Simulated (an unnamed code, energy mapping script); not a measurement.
# EuGa2: J from the energies of magnetic orders

How strongly do the moments of EuGa2 couple under PBE+U (7.2 eV)? The plan is to run several orders and fit a Heisenberg model.

Calculated with the unnamed code; PBE with U = 7.2 eV on Eu f, ortho-atomic projectors, SCF threshold 1e-05 eV; plane waves, U on orthogonalised atomic orbitals unless named otherwise, collinear spin, no spin–orbit coupling.

## Step 1: The starting structure

It takes space group P6/mmm (No. 191, hexagonal). Conventional cell: a = 4.345 Å, b = 4.345 Å, c = 4.520 Å, α = 90.00°, β = 90.00°, γ = 120.00°. Nearest to Eu lie 12 Ga at 3.38 Å. Nearest to Ga lie 3 Ga at 2.51 Å and 6 Eu at 3.38 Å. Farther neighbours are not listed.

A Hubbard U penalises fractional filling of the shell. It raises the cost of virtual hops to the neighbours, so couplings that rest on such hops usually weaken. Settings are also changed on purpose: SCF threshold 1e-05 eV.

## Step 2: Seed run in the crystal's own cell

A corrected shell can settle in several orbital fillings. One parallel run, with an occupation width a fifth wider than the orders use, therefore is to supply the occupation matrices. All orders start from them.

File input.yaml:

```yaml
crystal:
  lattice:
    - [4.345, 0.0, 0.0]
    - [-2.1725, 3.762880379, 0.0]
    - [0.0, 0.0, 4.52]
  atoms:
    - { symbol: Eu, position: [0.0, 0.0, 0.0], spin: 7.0 }
    - { symbol: Ga, position: [0.333333333, 0.666666667, 0.5] }
    - { symbol: Ga, position: [0.666666667, 0.333333333, 0.5] }
magnetization:
  spin_polarized: true
kpoints:
  mp_grid: { grid: [10, 10, 9] }
hamiltonian:
  xc: pbe
  hubbard:
    sites: [{ species: Eu, l: f, u_eff: 7.2 }]
    projectors: ortho-atomic
scf:
  occupations: { method: fermi_dirac, width: 0.12 }
  convergence: { dr2_threshold: 1.0e-05 }
output:
  eigenvalues: true
```

Launch:

```sh
$ dft run input.yaml --threads 4 --pin off --max-ram 8192MiB --backend cpu --events-out ev --progress --plain --runs-dir out
```

Numbers of over 12 decimals in the logs are rounded to 6 here.

Output:

```text
Engine: dft, aarch64-unknown-linux-gnu
Pseudopotentials: kind: paw
Pseudopotential: Eu, paw, valence charge 17, recommended cutoff 420 eV (normal), Eu.paw
Pseudopotential: Ga, paw, valence charge 13, recommended cutoff 420 eV (normal), Ga.paw
Functional definition: PBE
  parameter kappa = 0.804
  parameter beta = 0.066725
  exchange = pbe_x(kappa = kappa, mu = beta*pi^2/3)
  correlation = pbe_c(beta = beta)
Crystal: 3 atoms, lattice volume = 73.901 Å³
Basis set: ecut = 420 eV, 1461 PW (Γ)
Bands: 33, of which v1, the nominal top of the filled ones, is band 22 counted from 1 (21 counted from 0)
Symmetry: 24 space group operations
Space group: P6/mmm (ITA 191), of the structure as read, at distance tolerance 4.2e-5 Å
Magnetic group: BNS 191.233 (UNI 1463), of the structure as read, at distance tolerance 4.2e-5 Å
k-points: 70 of 900
Non-local potential: Eu, projectors of the file, l = 0: 3, l = 1: 2, l = 2: 2, l = 3: 3
Non-local potential: Ga, projectors of the file, l = 0: 2, l = 1: 2, l = 2: 3, l = 3: 1
PAW form: soft (Blöchl's): semilocal exchange-correlation on the pseudo side does not see the compensation charge
PAW one-centre angular grid: Eu, 590 points (default); XC on 64 Gauss nodes
PAW one-centre angular grid: Ga, 590 points (default); XC on 64 Gauss nodes
Initial density: superposition of atomic densities (chi_scale 0.1, normalization cell)
Initial wavefunctions: pseudopotential atomic-orbital guess
Functional: x = pbe(κ = 0.804, μ = 0.219515), c = pbe(β = 0.066725)
SCF iter   1: F=—  HF=-16332.194455 eV  |F-HF|=—  |Δ(HF+E_count)|=         —  Δρ=5.03e-2 (↑5.03e-2 ↓2.81e-2)  dr2=1.94e0  dr2_m=5.59e-1  M=7.077 μB ∫|m|=7.118 μB  β_m=0.30  ethr=3.10e-3  ⟨swp⟩=5.7  Hψ=20027  notcnv=0  defer=103
preconditioner: auto → Kerker (q_TF=auto, 2.493 Å⁻¹)  [metal: Δε(μ)=0.011 eV  Ē_g=15.930 eV  σ=0.120 eV  W_gap=0.02  n_scr=20 (ndim 8)  ℏωp=27.7 eV  f_vac=0.000  D(μ)=1.71/eV (n_scr^D=8)]
spin=Collinear: Kerker preconditioning applied to the charge; magnetization (m = ρ↑ − ρ↓) channel mixes plain (no charge-response kernel on spin).
SCF iter   2: F=—  HF=-16332.521948 eV  |F-HF|=—  |Δ(HF+E_count)|=   3.27e-1  Δρ=3.17e-2 (↑3.17e-2 ↓1.96e-2)  dr2=8.27e-1  dr2_m=2.38e-1  M=7.127 μB ∫|m|=7.169 μB  β_m=0.48  ethr=3.10e-3  ⟨swp⟩=3.0  Hψ=8288  notcnv=0
SCF iter   3: F=—  HF=-16333.605043 eV  |F-HF|=—  |Δ(HF+E_count)|=    1.08e0  Δρ=1.37e-2 (↑1.37e-2 ↓7.12e-3)  dr2=2.29e-1  dr2_m=2.91e-2  M=7.226 μB ∫|m|=7.269 μB  β_m=0.67  ethr=1.92e-3  ⟨swp⟩=3.1  Hψ=12668  notcnv=0
SCF iter   4: F=—  HF=-16333.767302 eV  |F-HF|=—  |Δ(HF+E_count)|=   1.62e-1  Δρ=3.74e-3 (↑3.74e-3 ↓2.57e-3)  dr2=1.56e-2  dr2_m=3.28e-3  M=7.266 μB ∫|m|=7.311 μB  β_m=0.71  ethr=5.32e-4  ⟨swp⟩=3.2  Hψ=11725  notcnv=0
[...]
SCF iter   2: F=—  HF=-16333.799788 eV  |F-HF|=—  |Δ(HF+E_count)|=   3.68e-5  Δρ=3.30e-4 (↑3.30e-4 ↓6.70e-5)  dr2=9.17e-5  dr2_m=1.38e-5  M=7.260 μB ∫|m|=7.307 μB  β_m=0.30  ethr=1.03e-7  ⟨swp⟩=2.2  Hψ=7692  notcnv=0
SCF iter   3: F=—  HF=-16333.799751 eV  |F-HF|=—  |Δ(HF+E_count)|=   3.65e-5  Δρ=1.06e-4 (↑1.06e-4 ↓4.11e-5)  dr2=1.83e-5  dr2_m=8.98e-7  M=7.260 μB ∫|m|=7.308 μB  β_m=0.35  ethr=1.03e-7  ⟨swp⟩=2.0  Hψ=6598  notcnv=0
iter 4 met the thresholds in force, and the SCF goes on: an eigenvalue changes by 4.43 meV, over its tolerance of 0.50 meV (output.eigenvalues, Limitations)
SCF iter   4: F=-16333.799743 eV  HF=-16333.799746 eV  |F-HF|=3.78e-6  |Δ(HF+E_count)|=   4.64e-6  Δρ=2.72e-5 (↑2.72e-5 ↓2.57e-5)  dr2=5.20e-6  dr2_m=1.88e-8  M=7.261 μB ∫|m|=7.308 μB  β_m=0.68  ethr=2.33e-8  ⟨swp⟩=3.2  Hψ=16101  notcnv=0
SCF iter   5: F=-16333.799744 eV  HF=-16333.799745 eV  |F-HF|=3.38e-7  |Δ(HF+E_count)|=   1.79e-6  Δρ=1.23e-5 (↑1.23e-5 ↓6.90e-6)  dr2=5.51e-7  dr2_m=1.24e-8  M=7.261 μB ∫|m|=7.309 μB  ethr=1.21e-8  ⟨swp⟩=2.0  Hψ=14024  notcnv=0
SCF 1 converged in 5 iterations: F = -16333.799744 eV  dr2 = 5.51e-7
[...]
SCF converged after 13 iterations (8 of them in the search for the orbital order of the open f shells)
an eigenvalue changed by more than its tolerance at an iteration that met the thresholds in force, so the SCF went on 1 time: the last check found none over its tolerance
Magnetization: 7.2610 μB (25.1305 up, 17.8695 down)
Absolute magnetization: 7.3067 μB (∫|ρ↑−ρ↓|, with the PAW one-centre terms)
Spin contamination: 0.0386 ħ² per cell (⟨S²⟩ above its minimum at these occupations)
Per-site moments (μB) at R_I (Å): [(6.987103, 1.392797), (0.000926423, 1.034792), (0.000926423, 1.034792)]
Free energy (F): -16333.799744 eV
Harris-Foulkes:  -16333.799745 eV  (|F-HF|=3.38e-7)
Internal energy: -16333.716679 eV  (E = F + TS)
E sigma→0 (E₀):  -16333.758212 eV
Entropy (-TS):   -0.083065 eV (-27.688 meV/atom)
Fermi energy:    9.662823 eV
--- Per-component energies (eV) ---
  E_band       = -98.980597
  E_kinetic    = 581.159435
  E_local      = -5828.337917  (includes V_loc(G=0)·N_el)
  E_nonlocal   = 1326.057234
  E_hartree    = 2603.254485
  E_xc         = -315.375189
  E_vxc        = -318.715890  (∫ρ·V_xc dr)
  E_hubbard    = 0.175474  (on-site DFT+U / exact-exchange correction)
  E_vhub       = -24.708700  (the Hubbard potential's part of the band-sum identity)
  E_paw        = -10364.472326  (= ΣΔE_a)
  E_vpaw       = -1040.956287  (= ΣTr[D̂ρ^β])
  E_aug_tail   = -0.000249  (compensation charges beyond the density's cutoff)
  E_ewald      = -4336.177626
  E_smearing   = -0.083065  (= −TS)
  E_closure    = -0.000000  (closes the sum)
  Σ components = -16333.799744   (vs F -16333.799744, Δ=0.00e0)
--- Band table (eV; the first three rows and the last of 140) ---
  k-point 0 ↑: bands = [... 18 lower, 7.4580, 7.4919, 7.4919, 7.5382, 9.4600, 9.4600, 9.6239, 9.9316, ... 7 higher]
  k-point 1 ↑: bands = [... 18 lower, 7.4649, 7.4763, 7.4763, 7.5382, 8.6473, 9.5587, 9.5587, 10.7450, ... 7 higher]
  k-point 2 ↑: bands = [... 18 lower, 7.4401, 7.4831, 7.4831, 7.5383, 7.7482, 9.8379, 9.8379, 10.8586, ... 7 higher]
  k-point 69 ↓: bands = [... 18 lower, 9.5709, 13.6050, 14.1794, 15.0798, 15.4913, 16.1664, 16.5621, 17.1282, ... 7 higher]
Occupation matrices written to <dir>
```

The job ended after 14 s (4 threads of Arm Neoverse V2, shared host; peak memory 0.63 GiB).

The run finished with changed settings (dr2 = 1e-05); it serves as a test.

## Step 3: Order 1: parallel, cell A of 6 atoms

Each cell gets its own parallel run on the same mesh, so that most of the mesh error cancels in the differences.

File input.yaml:

```yaml
crystal:
  lattice:
    - [-4.345, 0.0, 0.0]
    - [0.0, 0.0, -4.52]
    - [0.0, -7.525760758, 0.0]
  atoms:
    - { symbol: Eu, position: [0.5, 0.0, 0.5], spin: 7.0 }
    - { symbol: Eu, position: [0.0, 0.0, 0.0], spin: 7.0 }
    - { symbol: Ga, position: [0.500000001, 0.5, 0.166666666] }
    - { symbol: Ga, position: [0.0, 0.5, 0.666666666] }
    - { symbol: Ga, position: [0.0, 0.5, 0.333333334] }
    - { symbol: Ga, position: [0.499999999, 0.5, 0.833333334] }
magnetization:
  spin_polarized: true
kpoints:
  mp_grid: { grid: [9, 9, 5] }
hamiltonian:
  xc: pbe
  hubbard:
    sites:
      - { species: Eu, l: f, u_eff: 7.2 }
      - { site: 0, l: f, u_eff: 7.2, starting_ns: [{ spin: up, occupation_matrix: eu1_major }, { spin: down, occupation_matrix: eu1_minor }] }
      - { site: 1, l: f, u_eff: 7.2, starting_ns: [{ spin: up, occupation_matrix: eu1_major }, { spin: down, occupation_matrix: eu1_minor }] }
    projectors: ortho-atomic
    occupation_matrices:
      eu1_major:
        matrix:
          - [0.995, 0.0, 0.0, 0.0, 0.0, 0.0, 0.0]
          - [0.0, 0.994, 0.0, 0.0, 0.0, 0.0, 0.0]
          - [0.0, 0.0, 0.994, 0.0, 0.0, 0.0, 0.0]
          - [0.0, 0.0, 0.0, 0.992, 0.0, 0.0, 0.0]
          - [0.0, 0.0, 0.0, 0.0, 0.992, 0.0, 0.0]
          - [0.0, 0.0, 0.0, 0.0, 0.0, 0.996, 0.0]
          - [0.0, 0.0, 0.0, 0.0, 0.0, 0.0, 0.993]
      eu1_minor:
        matrix:
          - [0.001, 0.0, 0.0, 0.0, 0.0, 0.0, 0.0]
          - [0.0, 0.001, 0.0, 0.0, 0.0, 0.0, 0.0]
          - [0.0, 0.0, 0.001, 0.0, 0.0, 0.0, 0.0]
          - [0.0, 0.0, 0.0, 0.001, 0.0, 0.0, 0.0]
          - [0.0, 0.0, 0.0, 0.0, 0.001, 0.0, 0.0]
          - [0.0, 0.0, 0.0, 0.0, 0.0, 0.001, 0.0]
          - [0.0, 0.0, 0.0, 0.0, 0.0, 0.0, 0.001]
scf:
  occupations: { method: fermi_dirac, width: 0.1 }
  convergence: { dr2_threshold: 1.0e-05 }
output:
  eigenvalues: true
```

Output:

```text
[...]
Crystal: 6 atoms, lattice volume = 147.801 Å³
Basis set: ecut = 420 eV, 2917 PW (Γ)
Bands: 60, of which v1, the nominal top of the filled ones, is band 43 counted from 1 (42 counted from 0)
Symmetry: 16 space group operations
[...]
k-points: 75 of 405
[...]
Starting moments: Σ|m| = 14 μB on 2 of 6 sites
[...]
SCF iter   1: F=—  HF=-32664.138713 eV  |F-HF|=—  |Δ(HF+E_count)|=         —  Δρ=2.40e-1 (↑2.40e-1 ↓1.80e-1)  dr2=5.69e0  dr2_m=5.96e1  M=15.432 μB ∫|m|=15.527 μB  β_m=1.00  ethr=3.10e-3  ⟨swp⟩=6.3  Hψ=35145  notcnv=0  defer=6
[...]
SCF iter   9: F=—  HF=-32667.451234 eV  |F-HF|=—  |Δ(HF+E_count)|=   1.21e-1  Δρ=1.57e-3 (↑1.57e-3 ↓2.10e-4)  dr2=1.97e-3  dr2_m=1.04e-3  M=14.521 μB ∫|m|=14.617 μB  β_m=0.30  ethr=1.76e-6  ⟨swp⟩=2.6  Hψ=16401  notcnv=0  defer=706
[...]
spin-set hold released at iteration 9 (site moments contracting): the magnetisation degrees of freedom join the quasi-Newton model from the next iteration; the mixer history was flushed
SCF iter  10: F=—  HF=-32667.511754 eV  |F-HF|=—  |Δ(HF+E_count)|=   6.05e-2  Δρ=5.38e-4 (↑5.38e-4 ↓3.92e-4)  dr2=2.82e-5  dr2_m=2.82e-4  M=14.525 μB ∫|m|=14.620 μB  β_m=0.65  ethr=1.76e-6  ⟨swp⟩=2.0  Hψ=15232  notcnv=0  defer=706
[...]
SCF iter  15: F=-32667.574737 eV  HF=-32667.574739 eV  |F-HF|=1.92e-6  |Δ(HF+E_count)|=   4.94e-7  Δρ=1.40e-5 (↑1.40e-5 ↓1.34e-5)  dr2=6.74e-7  dr2_m=4.83e-9  M=14.524 μB ∫|m|=14.618 μB  ethr=2.59e-10  ⟨swp⟩=3.9  Hψ=33051  notcnv=0
SCF 1 converged in 15 iterations: F = -32667.574737 eV  dr2 = 6.74e-7
[...]
SCF converged after 15 iterations
[...]
Magnetization: 14.5237 μB (50.2619 up, 35.7381 down)
Absolute magnetization: 14.6145 μB (∫|ρ↑−ρ↓|, with the PAW one-centre terms)
[...]
Per-site moments (μB) at R_I (Å): [(6.987012, 1.392797), (6.987012, 1.392797), (0.00120604, 1.034792), (0.00120604, 1.034792), (0.00120604, 1.034792), (0.00120604, 1.034792)]
Free energy (F): -32667.574737 eV
[...]
Internal energy: -32667.456976 eV  (E = F + TS)
E sigma→0 (E₀):  -32667.515856 eV
Entropy (-TS):   -0.117762 eV (-19.627 meV/atom)
Fermi energy:    9.660887 eV
[...]
--- Specified on-site occupations, and those of the state reported ---
  electrons in the specified blocks: 13.9260 specified, 13.9222 found
  site 0 (l=f) ↓: largest change of an orbital's occupation 0.0007; electrons 0.0070 specified, 0.0050 found; spectral distance 0.0010
[...]
site 1 (l=f) ↑: largest change of an orbital's occupation 0.0005; electrons 6.9560 specified, 6.9561 found; spectral distance 0.0009
[...]
--- Band table (eV; the first three rows and the last of 150) ---
  k-point 0 ↑: bands = [... 39 lower, 7.4915, 7.4915, 7.5309, 7.5337, 7.5364, 7.5378, 9.0925, 9.2647, ... 13 higher]
  k-point 1 ↑: bands = [... 39 lower, 7.4876, 7.4955, 7.5160, 7.5237, 7.5296, 7.5363, 8.5340, 9.1295, ... 13 higher]
  k-point 2 ↑: bands = [... 39 lower, 7.4798, 7.4864, 7.4936, 7.5061, 7.5191, 7.5520, 7.6768, 9.2274, ... 13 higher]
  k-point 74 ↓: bands = [... 39 lower, 12.1372, 14.8064, 14.9812, 15.3149, 15.6301, 15.9109, 16.0422, 16.1052, ... 13 higher]
Occupation matrices written to <dir>
```

Run time: 53 s. Hardware: 4 threads; peak memory 1.3 GiB; 3.3 min of CPU time.

The run ends ferromagnetic.

## Step 4: Run 2 (compensated +−; cell A, 6 atoms)

This order reverses 4 of the 6 neighbours at 4.34 Å and 0 of the 2 neighbours at 4.52 Å, counted for an average magnetic atom.

input.yaml, as its differences from that of step 3:

```diff
@@ -7,3 +7,3 @@
     - { symbol: Eu, position: [0.5, 0.0, 0.5], spin: 7.0 }
-    - { symbol: Eu, position: [0.0, 0.0, 0.0], spin: 7.0 }
+    - { symbol: Eu, position: [0.0, 0.0, 0.0], spin: -7.0 }
     - { symbol: Ga, position: [0.500000001, 0.5, 0.166666666] }
@@ -22,3 +22,3 @@
       - { site: 0, l: f, u_eff: 7.2, starting_ns: [{ spin: up, occupation_matrix: eu1_major }, { spin: down, occupation_matrix: eu1_minor }] }
-      - { site: 1, l: f, u_eff: 7.2, starting_ns: [{ spin: up, occupation_matrix: eu1_major }, { spin: down, occupation_matrix: eu1_minor }] }
+      - { site: 1, l: f, u_eff: 7.2, starting_ns: [{ spin: up, occupation_matrix: eu1_minor }, { spin: down, occupation_matrix: eu1_major }] }
     projectors: ortho-atomic
```

Output:

```text
[...]
Crystal: 6 atoms, lattice volume = 147.801 Å³
Basis set: ecut = 420 eV, 2917 PW (Γ)
Bands: 60, of which v1, the nominal top of the filled ones, is band 43 counted from 1 (42 counted from 0)
Symmetry: 8 space group operations
[...]
k-points: 75 of 405
[...]
Starting moments: Σ|m| = 14 μB on 2 of 6 sites
Starting magnetic order: antiferromagnet; a translation exchanges its spin sublattices: spin-degenerate at every k-point
[...]
SCF iter   1: F=—  HF=-32664.121947 eV  |F-HF|=—  |Δ(HF+E_count)|=         —  Δρ=2.13e-1 (↑2.13e-1 ↓2.13e-1)  dr2=5.64e0  dr2_m=5.97e1  M=0.000 μB ∫|m|=15.062 μB  β_m=1.00  ethr=3.10e-3  ⟨swp⟩=5.9  Hψ=18654  notcnv=0  defer=46
[...]
SCF iter  15: F=-32667.567058 eV  HF=-32667.567060 eV  |F-HF|=1.69e-6  |Δ(HF+E_count)|=   4.40e-7  Δρ=1.31e-5 (↑1.31e-5 ↓1.31e-5)  dr2=5.90e-7  dr2_m=6.07e-9  M=0.000 μB ∫|m|=14.409 μB  ethr=2.55e-10  ⟨swp⟩=3.9  Hψ=17166  notcnv=0
SCF 1 converged in 15 iterations: F = -32667.567058 eV  dr2 = 5.90e-7
[...]
SCF converged after 15 iterations
[...]
Magnetization: 0.0000 μB (43.0000 up, 43.0000 down)
Absolute magnetization: 14.4116 μB (∫|ρ↑−ρ↓|, with the PAW one-centre terms)
[...]
Per-site moments (μB) at R_I (Å): [(6.972264, 1.392797), (-6.972264, 1.392797), (-0.00463899, 1.034792), (0.00463899, 1.034792), (0.00463899, 1.034792), (-0.00463899, 1.034792)]
Free energy (F): -32667.567058 eV
[...]
Internal energy: -32667.450960 eV  (E = F + TS)
E sigma→0 (E₀):  -32667.509009 eV
Entropy (-TS):   -0.116098 eV (-19.350 meV/atom)
Fermi energy:    9.646555 eV
[...]
--- Specified on-site occupations, and those of the state reported ---
  electrons in the specified blocks: 13.9260 specified, 13.9225 found
[...]
--- Band table (eV; the first three rows and the last of 150) ---
  k-point 0 ↑: bands = [... 39 lower, 9.4317, 9.5230, 9.5625, 9.6512, 9.7483, 10.2416, 10.6422, 12.8301, ... 13 higher]
  k-point 1 ↑: bands = [... 39 lower, 9.0605, 9.4219, 9.5138, 9.6219, 9.8383, 10.3505, 11.6478, 12.9420, ... 13 higher]
  k-point 2 ↑: bands = [... 39 lower, 9.1765, 9.3918, 9.4098, 9.5727, 10.1332, 10.5577, 11.8329, 12.3262, ... 13 higher]
  k-point 74 ↓: bands = [... 39 lower, 8.1323, 8.3143, 8.4429, 8.8336, 9.0997, 9.4294, 11.7786, 12.0968, ... 13 higher]
Occupation matrices written to <dir>
```

Wall time 26 s (4 threads); peak memory 1.3 GiB; 1.7 min of CPU time.

The run ends antiferromagnetic, 3.42 meV a magnetic atom above the parallel order of its cell (energies taken at zero occupation width, not the printed F).

## Step 5: Order 3: parallel, cell B of 6 atoms

A new cell needs its own zero of energy.

This run holds the same structure in another cell (b 4.520 → 4.345 Å, c 7.526 → 9.040 Å, γ 90.0 → 120.0°).

File input.yaml:

```yaml
crystal:
  lattice:
    - [4.345, 0.0, 0.0]
    - [-2.1725, 3.762880379, 0.0]
    - [0.0, 0.0, 9.04]
  atoms:
    - { symbol: Eu, position: [0.0, 0.0, 0.0], spin: 7.0 }
    - { symbol: Eu, position: [0.0, 0.0, 0.5], spin: 7.0 }
    - { symbol: Ga, position: [0.333333333, 0.666666667, 0.25] }
    - { symbol: Ga, position: [0.333333333, 0.666666667, 0.75] }
    - { symbol: Ga, position: [0.666666667, 0.333333333, 0.25] }
    - { symbol: Ga, position: [0.666666667, 0.333333333, 0.75] }
magnetization:
  spin_polarized: true
kpoints:
  mp_grid: { grid: [10, 10, 5] }
hamiltonian:
  xc: pbe
  hubbard:
    sites:
      - { species: Eu, l: f, u_eff: 7.2 }
      - { site: 0, l: f, u_eff: 7.2, starting_ns: [{ spin: up, occupation_matrix: eu1_major }, { spin: down, occupation_matrix: eu1_minor }] }
      - { site: 1, l: f, u_eff: 7.2, starting_ns: [{ spin: up, occupation_matrix: eu1_major }, { spin: down, occupation_matrix: eu1_minor }] }
    projectors: ortho-atomic
    occupation_matrices:
      eu1_major:
        matrix:
          - [0.995, 0.0, 0.0, 0.0, 0.0, 0.0, 0.0]
          - [0.0, 0.994, 0.0, 0.0, 0.0, 0.0, 0.0]
          - [0.0, 0.0, 0.994, 0.0, 0.0, 0.0, 0.0]
          - [0.0, 0.0, 0.0, 0.992, 0.0, 0.0, 0.0]
          - [0.0, 0.0, 0.0, 0.0, 0.992, 0.0, 0.0]
          - [0.0, 0.0, 0.0, 0.0, 0.0, 0.996, 0.0]
          - [0.0, 0.0, 0.0, 0.0, 0.0, 0.0, 0.993]
      eu1_minor:
        matrix:
          - [0.001, 0.0, 0.0, 0.0, 0.0, 0.0, 0.0]
          - [0.0, 0.001, 0.0, 0.0, 0.0, 0.0, 0.0]
          - [0.0, 0.0, 0.001, 0.0, 0.0, 0.0, 0.0]
          - [0.0, 0.0, 0.0, 0.001, 0.0, 0.0, 0.0]
          - [0.0, 0.0, 0.0, 0.0, 0.001, 0.0, 0.0]
          - [0.0, 0.0, 0.0, 0.0, 0.0, 0.001, 0.0]
          - [0.0, 0.0, 0.0, 0.0, 0.0, 0.0, 0.001]
scf:
  occupations: { method: fermi_dirac, width: 0.1 }
  convergence: { dr2_threshold: 1.0e-05 }
output:
  eigenvalues: true
```

Output:

```text
[...]
Crystal: 6 atoms, lattice volume = 147.801 Å³
Basis set: ecut = 420 eV, 2905 PW (Γ)
Bands: 60, of which v1, the nominal top of the filled ones, is band 43 counted from 1 (42 counted from 0)
Symmetry: 48 space group operations
[...]
k-points: 42 of 500
[...]
Starting moments: Σ|m| = 14 μB on 2 of 6 sites
[...]
k-point 0 ↑: bands = [... 39 lower, 7.4903, 7.4903, 7.5197, 7.5197, 7.5364, 7.5367, 9.4596, 9.4596, ... 13 higher]
  k-point 1 ↑: bands = [... 39 lower, 7.4775, 7.4775, 7.5133, 7.5133, 7.5364, 7.5367, 8.7534, 9.5397, ... 13 higher]
  k-point 2 ↑: bands = [... 39 lower, 7.4779, 7.4971, 7.4971, 7.5191, 7.5364, 7.5366, 7.8806, 9.7690, ... 13 higher]
  k-point 41 ↓: bands = [... 39 lower, 14.1482, 14.1888, 14.4945, 14.5750, 14.7733, 15.0518, 15.1804, 15.2231, ... 13 higher]
Occupation matrices written to <dir>
[key lines of the parts left out:]
SCF converged after 15 iterations
Magnetization: 14.5382 μB (50.2691 up, 35.7309 down)
Free energy (F): -32667.574498 eV
Fermi energy:    9.654336 eV
```

Run time: 31 s. Hardware: 4 threads; peak memory 0.97 GiB.

The run ends ferromagnetic. For each magnetic atom its energy differs from the parallel run of the first cell by -0.51 meV, an error that one common reference would have brought in.

[end of part 1 of 3]

[Logs and program files are shortened in this print: banners, set-up blocks, solver, clock and traceback lines can be left out without a mark of their own.]

[Logs are printed without paths, hosts, clocks, repeated set-up lines and the standing remarks that a program may print on its own settings, such as how far it seeks lower states.]

[Hosts, paths, dates, database ids (printed as entryN), source tags and the programs' standing remarks are cut or masked in the printed files.]

[Where a cell is said to come from a database of computed structures, the database is the Materials Project.]
